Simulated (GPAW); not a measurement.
# FeBO3: parallel, opposed and spinless runs

Does FeBO3 prefer parallel or opposed moments, or none?

Program: GPAW 26.7.0. Level of theory: PBE with U = 4.5 eV on Fe d; plane waves with GPAW's PAW setups, scalar-relativistic. Results are calculated unless marked as measured.

Report form: the programs' logs are mostly left out.

## Step 1: The structure

It takes space group R-3c (No. 167, trigonal). Conventional cell: a = 4.626 Å, b = 4.626 Å, c = 14.493 Å, α = 90.00°, β = 90.00°, γ = 120.00°. Nearest to Fe lie 6 O at 2.03 Å. B has 3 O at 1.38 Å nearest. Nearest to O lie 1 B at 1.38 Å and 2 Fe at 2.03 Å. Farther neighbours and most contacts between anions are not listed.

## Step 2: Start 1: ferro ++

The parallel start comes first: it fits the smallest cell, keeps the most symmetry and shows whether parallel moments form. A Hubbard U of customary size acts on the open shell; it was not fitted to this crystal.

order1.py

```python
import json
import numpy as np
from ase import Atoms
from ase.parallel import paropen, parprint
from gpaw import GPAW

atoms = Atoms(['Fe', 'Fe', 'B', 'B', 'O', 'O', 'O', 'O', 'O', 'O'],
    cell=[[2.313, 1.33541117, 4.831],
         [-2.313, 1.33541117, 4.831],
         [0.0, -2.67082235, 4.831]],
    scaled_positions=[[0.0, 0.0, 0.0],
         [0.5, 0.5, 0.5],
         [0.25, 0.25, 0.25],
         [0.75, 0.75, 0.75],
         [0.5481, 0.9519, 0.25],
         [0.25, 0.5481, 0.9519],
         [0.9519, 0.25, 0.5481],
         [0.4519, 0.0481, 0.75],
         [0.75, 0.4519, 0.0481],
         [0.0481, 0.75, 0.4519]],
    pbc=True,
    magmoms=[4.0, 4.0, 0.0, 0.0, 0.0, 0.0, 0.0, 0.0, 0.0, 0.0])
atoms.calc = GPAW(mode={'name': 'pw', 'ecut': 700},
    xc='PBE',
    kpts={'size': (6, 6, 6), 'gamma': True},
    occupations={'name': 'fermi-dirac', 'width': 0.02},
    convergence={'density': 1e-05, 'energy': 1e-05},
    maxiter=200,
    setups={'Fe': ':d,4.5'},
    symmetry={'tolerance': 1e-4},
    txt='order1.txt')
e = atoms.get_potential_energy(force_consistent=True)
res = {'free_energy': e, 'energy_sigma0': atoms.get_potential_energy(), 'fermi_energy': atoms.calc.get_fermi_level()}
res['moments'] = atoms.get_magnetic_moments().tolist()
res['total'] = atoms.get_magnetic_moment()
parprint('site moments (muB):', np.round(res['moments'], 3))
parprint(f"total moment: {res['total']:.3f} muB")
parprint(f'free energy: {e:.6f} eV')
atoms.calc.write('order1.gpw')
with paropen('results.json', 'w') as f:
    json.dump(res, f)
```

On the command line:

```
> OMP_NUM_THREADS=1 mpirun -n 4 gpaw python order1.py > order1.log
```

The job ended after 1.8 min (4 MPI ranks of Arm Neoverse V2, shared host; peak memory 1.4 GiB).

Spin moment in the augmentation sphere by atom:

```tsv
atom	spin moment in the augmentation sphere (μB)
Fe1	4.31
Fe2	4.31
B3	0.01
B4	0.01
O5	0.13
O6	0.13
O7	0.13
O8	0.13
O9	0.13
O10	0.13
```

Read from the output:

```
magnetization : 10.000 μB
final state   : ferromagnetic
```

After 13 cycles the largest moment stands at 4.31 μB.

## Step 3: Run 2 (antiferro +-)

Another pattern of signs weighs the neighbour shells otherwise.

order2.py is the script of step 2 with these lines changed:

```diff
@@ -21,3 +21,3 @@
     pbc=True,
-    magmoms=[4.0, 4.0, 0.0, 0.0, 0.0, 0.0, 0.0, 0.0, 0.0, 0.0])
+    magmoms=[4.0, -4.0, 0.0, 0.0, 0.0, 0.0, 0.0, 0.0, 0.0, 0.0])
 atoms.calc = GPAW(mode={'name': 'pw', 'ecut': 700},
@@ -30,3 +30,3 @@
     symmetry={'tolerance': 1e-4},
-    txt='order1.txt')
+    txt='order2.txt')
 e = atoms.get_potential_energy(force_consistent=True)
@@ -38,3 +38,3 @@
 parprint(f'free energy: {e:.6f} eV')
-atoms.calc.write('order1.gpw')
+atoms.calc.write('order2.gpw')
 with paropen('results.json', 'w') as f:
```

On the command line:

```
> OMP_NUM_THREADS=1 mpirun -n 4 gpaw python order2.py > order2.log
```

Elapsed: 100 s, on 4 MPI ranks; peak memory 1.4 GiB.

Spin moment in the augmentation sphere by atom:

```tsv
atom	spin moment in the augmentation sphere (μB)
Fe1	4.26
Fe2	-4.26
B3	0.00
B4	0.00
O5	0.00
O6	0.00
O7	0.00
O8	0.00
O9	0.00
O10	0.00
```

Read from the output:

```
magnetization : 0 μB
final state   : antiferromagnetic
```

It lies 114 meV a seeded atom under the first start, and its largest moment is 4.26 μB against 4.31 μB.

## Step 4: Start 3: no spin polarisation

This run holds no moments, which gives a state to set the others against.

nospin.py is the script of step 3 with these lines changed:

```diff
@@ -20,4 +20,3 @@
          [0.0481, 0.75, 0.4519]],
-    pbc=True,
-    magmoms=[4.0, -4.0, 0.0, 0.0, 0.0, 0.0, 0.0, 0.0, 0.0, 0.0])
+    pbc=True)
 atoms.calc = GPAW(mode={'name': 'pw', 'ecut': 700},
@@ -30,11 +29,7 @@
     symmetry={'tolerance': 1e-4},
-    txt='order2.txt')
+    txt='nospin.txt')
 e = atoms.get_potential_energy(force_consistent=True)
 res = {'free_energy': e, 'energy_sigma0': atoms.get_potential_energy(), 'fermi_energy': atoms.calc.get_fermi_level()}
-res['moments'] = atoms.get_magnetic_moments().tolist()
-res['total'] = atoms.get_magnetic_moment()
-parprint('site moments (muB):', np.round(res['moments'], 3))
-parprint(f"total moment: {res['total']:.3f} muB")
 parprint(f'free energy: {e:.6f} eV')
-atoms.calc.write('order2.gpw')
+atoms.calc.write('nospin.gpw')
 with paropen('results.json', 'w') as f:
```

On the command line:

```
> OMP_NUM_THREADS=1 mpirun -n 4 gpaw python nospin.py > nospin.log
```

It took 1.9 min on 4 MPI ranks; peak memory 1.2 GiB; 7.5 min of CPU time.

This step gave:

| Property | Result |
| --- | --- |
| final state | non-magnetic (no spin polarisation) |

It lies 2799 meV a seeded atom over the first start.

## Step 5: Energies of the orders

These are free energies at a smearing of 0.02 eV, so its entropy term is in the differences. They are divided by the number of seeded atoms, so that cells of unlike size compare.

Orders:

```tsv
start	final state	typed order kept	energy over the lowest (meV a seeded atom)	largest site moment (μB)	net moment (μB a primitive cell)	mesh matched	CPU time (s)
ferro ++	ferromagnetic	yes	114.4	4.306	10	yes	434.3
antiferro +-	antiferromagnetic	yes	0	4.255	0	yes	399.1
no spin polarisation	non-magnetic	-	2913	0	0	yes	447
```

## Step 6: Summary of results

* lowest state found: antiferromagnetic (typed antiferro +-)
* largest site moment: 4.26 μB
* next state: ferromagnetic, 114 meV a seeded atom higher
* run without spin seeds, over the lowest: 2913 meV a seeded atom

The lowest state found is antiferromagnetic, reached from the start antiferro +-, with moments up to 4.26 μB. The next state costs 114 meV a seeded atom. Under a U a spinless open shell is left with part-filled orbitals, which the U penalises, so its energy is no clean measure of what the moments gain. Only 3 starts are shown; other collinear patterns, canted and longer-period orders are not.

[Logs and program files are shortened in this print: banners, set-up blocks, solver, clock and traceback lines can be left out without a mark of their own.]

[Logs are printed without paths, hosts, clocks, repeated set-up lines and the standing remarks that a program may print on its own settings, such as how far it seeks lower states.]

[Hosts, paths, dates, database ids (printed as entryN), source tags and the programs' standing remarks are cut or masked in the printed files.]

[Where a cell is said to come from a database of computed structures, the database is the Materials Project.]
